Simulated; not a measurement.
# CaFeAsF: parallel and opposed starts, part 2 of 2

A self-consistent run ends on one state, which hangs on the start. Several orders of CaFeAsF are therefore started and their energies compared.

Plane-wave spin-polarised DFT; first run at PBEsol; each input names its own settings.

So far, largest site moment (μB): step 2 (order 1, typed as ferro ++) 2.67; step 3 (order 2, typed as antiferro +−) 2.52; step 4 (order 3, typed as antiferro q=(1/2,0,0) +−+−) 2.61.

### 5. Order 4, typed as antiferro q=(0,1/2,0) +−+−

Level of this step: PBEsol; plane-wave spin-polarised DFT, collinear, default PAW files, self-consistent single point.

The density is converged from the given moments; the state reached depends on that start.

The cell is doubled to 16 atoms to hold this order.

This run holds the same structure in another cell (a 7.867 → 3.933 Å, b 3.981 → 7.963 Å).

input.yaml reads:

```yaml
crystal:
  lattice:
    - [3.933336, 0.0, 0.0]
    - [0.0, 7.962552, 0.0]
    - [0.0, 0.0, 9.018918]
  atoms:
    - { symbol: Ca, position: [0.5, 0.0, 0.144095] }
    - { symbol: Ca, position: [0.5, 0.5, 0.144095] }
    - { symbol: Ca, position: [0.0, 0.25, 0.855905] }
    - { symbol: Ca, position: [0.0, 0.75, 0.855905] }
    - { symbol: Fe, position: [0.5, 0.25, 0.491857], spin: 2.8 }
    - { symbol: Fe, position: [0.5, 0.75, 0.491857], spin: -2.8 }
    - { symbol: Fe, position: [0.0, 0.0, 0.508143], spin: 2.8 }
    - { symbol: Fe, position: [0.0, 0.5, 0.508143], spin: -2.8 }
    - { symbol: As, position: [0.5, 0.0, 0.6809] }
    - { symbol: As, position: [0.5, 0.5, 0.6809] }
    - { symbol: As, position: [0.0, 0.25, 0.3191] }
    - { symbol: As, position: [0.0, 0.75, 0.3191] }
    - { symbol: F, position: [0.5, 0.25, 0.000549] }
    - { symbol: F, position: [0.5, 0.75, 0.000549] }
    - { symbol: F, position: [0.0, 0.0, 0.999451] }
    - { symbol: F, position: [0.0, 0.5, 0.999451] }
magnetization:
  spin_polarized: true
kpoints:
  mp_grid: { grid: [8, 4, 4] }
hamiltonian:
  xc: pbesol
scf:
  occupations: { method: fermi_dirac, width: 0.15 }
checkpoint:
  write: ground.run
  compress: false
  write_wavefunctions: false
  write_every: 100000
```

Run with:

```bash
dft run input.yaml --threads 8 --pin off --max-ram 15360MiB --backend cpu --events-out ev --progress --plain --runs-dir out
```

Numbers of over 12 decimals in the logs are rounded to 6 here.

The program printed:

```text
[...]
Crystal: 16 atoms, lattice volume = 282.467 Å³
Basis set: ecut = 420 eV, 5525 PW (Γ)
Bands: 124, of which v1, the nominal top of the filled ones, is band 96 counted from 1 (95 counted from 0)
Symmetry: 4 space group operations
[...]
k-points: 50 of 128
[...]
Starting moments: Σ|m| = 11.2 μB on 4 of 16 sites
[...]
Free energy (F): -47440.515359 eV
[...]
Internal energy: -47439.916534 eV  (E = F + TS)
E sigma→0 (E₀):  -47440.215946 eV
Entropy (-TS):   -0.598825 eV (-37.427 meV/atom)
Fermi energy:    9.976407 eV
[...]
[key lines of the parts left out:]
SCF converged after 18 iterations
Magnetization: 0.0000 μB (96.0000 up, 96.0000 down)
```

The job ended after 37 s (8 threads of Arm Neoverse V2, shared host; peak memory 3 GiB; 4.8 min of CPU time).

The run ends antiferromagnetic, with moments up to 2.61 μB, 19.5 meV an atom below the first run in free energy.

### 6. Order 5, typed as antiferro q=(1/2,1/2,0) +−+−

A self-consistent run from these starting moments shows which magnetic state they lead to.

The cell is doubled to 16 atoms to hold this order.

This run holds the same structure in another cell (a 3.933 → 7.867 Å, b 7.963 → 5.597 Å, γ 90.0 → 45.3°).

input.yaml reads:

```yaml
crystal:
  lattice:
    - [7.866672, 0.0, 0.0]
    - [3.933336, 3.981276, 0.0]
    - [0.0, 0.0, 9.018918]
  atoms:
    - { symbol: Ca, position: [0.25, 0.0, 0.144095] }
    - { symbol: Ca, position: [0.75, 0.0, 0.144095] }
    - { symbol: Ca, position: [0.75, 0.5, 0.855905] }
    - { symbol: Ca, position: [0.25, 0.5, 0.855905] }
    - { symbol: Fe, position: [0.0, 0.5, 0.491857], spin: 2.8 }
    - { symbol: Fe, position: [0.5, 0.5, 0.491857], spin: -2.8 }
    - { symbol: Fe, position: [0.0, 0.0, 0.508143], spin: 2.8 }
    - { symbol: Fe, position: [0.5, 0.0, 0.508143], spin: -2.8 }
    - { symbol: As, position: [0.25, 0.0, 0.6809] }
    - { symbol: As, position: [0.75, 0.0, 0.6809] }
    - { symbol: As, position: [0.75, 0.5, 0.3191] }
    - { symbol: As, position: [0.25, 0.5, 0.3191] }
    - { symbol: F, position: [0.0, 0.5, 0.000549] }
    - { symbol: F, position: [0.5, 0.5, 0.000549] }
    - { symbol: F, position: [0.0, 0.0, 0.999451] }
    - { symbol: F, position: [0.5, 0.0, 0.999451] }
magnetization:
  spin_polarized: true
kpoints:
  mp_grid: { grid: [4, 8, 4] }
hamiltonian:
  xc: pbesol
scf:
  occupations: { method: fermi_dirac, width: 0.15 }
checkpoint:
  write: ground.run
  compress: false
  write_wavefunctions: false
  write_every: 100000
```

The program printed:

```text
[...]
Crystal: 16 atoms, lattice volume = 282.467 Å³
Basis set: ecut = 420 eV, 5519 PW (Γ)
Bands: 124, of which v1, the nominal top of the filled ones, is band 96 counted from 1 (95 counted from 0)
Symmetry: 4 space group operations
[...]
k-points: 54 of 128
[...]
Starting moments: Σ|m| = 11.2 μB on 4 of 16 sites
[...]
Free energy (F): -47440.683526 eV
[...]
Internal energy: -47440.165811 eV  (E = F + TS)
E sigma→0 (E₀):  -47440.424669 eV
Entropy (-TS):   -0.517715 eV (-32.357 meV/atom)
Fermi energy:    9.970682 eV
[...]
[key lines of the parts left out:]
SCF converged after 18 iterations
Magnetization: 0.0000 μB (96.0000 up, 96.0000 down)
```

It took 40 s on 8 threads; peak memory 3.1 GiB.

The run ends antiferromagnetic, with moments up to 2.63 μB, 30.0 meV an atom below the first run in free energy.

### 7. The states side by side

Lowest of the starts tried; no proof of the ground state. Ranking, by row:

```csv
typed order,final state,order kept,energy over the lowest (meV an atom),energy (meV a magnetic atom),largest moment (μB),net moment (μB a cell),atoms
"antiferro q=(1/2,1/2,0) +-+-",antiferromagnetic,yes,0,0,2.628,0,16
"antiferro q=(1/2,0,0) +-+-",antiferromagnetic,yes,3.619,14.48,2.61,0,16
"antiferro q=(0,1/2,0) +-+-",antiferromagnetic,yes,10.51,42.04,2.613,0,16
antiferro +-,antiferromagnetic,yes,18.13,72.51,2.524,0,8
ferro ++,ferromagnetic,yes,29.97,119.9,2.667,5.546,8
```

### 8. Results

| Item | Value |
| --- | --- |
| lowest state found | antiferromagnetic (typed antiferro q=(1/2,1/2,0) +−+−) |
| largest site moment in that state | 2.63 μB |
| net moment a cell in that state | 0 μB |
| next state | antiferromagnetic, 14.5 meV a magnetic atom higher |

Of the runs that finished, the antiferromagnetic state from the start «antiferro q=(1/2,1/2,0) +−+−» lies lowest, with moments up to 2.63 μB, 14 meV a magnetic atom below the next, another antiferromagnetic state. The moments on Fe change by no more than 6 % between the orders, so they keep their size. These are free energies at a smearing of 0.15 eV; extrapolated to zero width the step to the next state is 18.5 meV a magnetic atom.

To bear in mind: Only free energies at a smearing of 0.15 eV are compared; with states at the Fermi level the differences shift at zero width. Only 5 distinct end states were reached, which is no proof of the ground state: further patterns and wavevectors are not in the ranking. The cell is a computed entry of a database, at its computed volume; whether it is the phase that this substance takes at low temperature was not checked, so the results belong to this structure alone. This state has no gap, for one spin at least. Whether the real crystal is a metal was not checked: correlation or a distortion that this level or cell lacks can open a gap in such compounds.

[Logs and program files are shortened in this print: banners, set-up blocks, solver, clock and traceback lines can be left out without a mark of their own.]

[Logs are printed without paths, hosts, clocks, repeated set-up lines and the standing remarks that a program may print on its own settings, such as how far it seeks lower states.]

[Hosts, paths, dates, database ids (printed as entryN), source tags and the programs' standing remarks are cut or masked in the printed files.]

[Where a cell is said to come from a database of computed structures, the database is the Materials Project.]
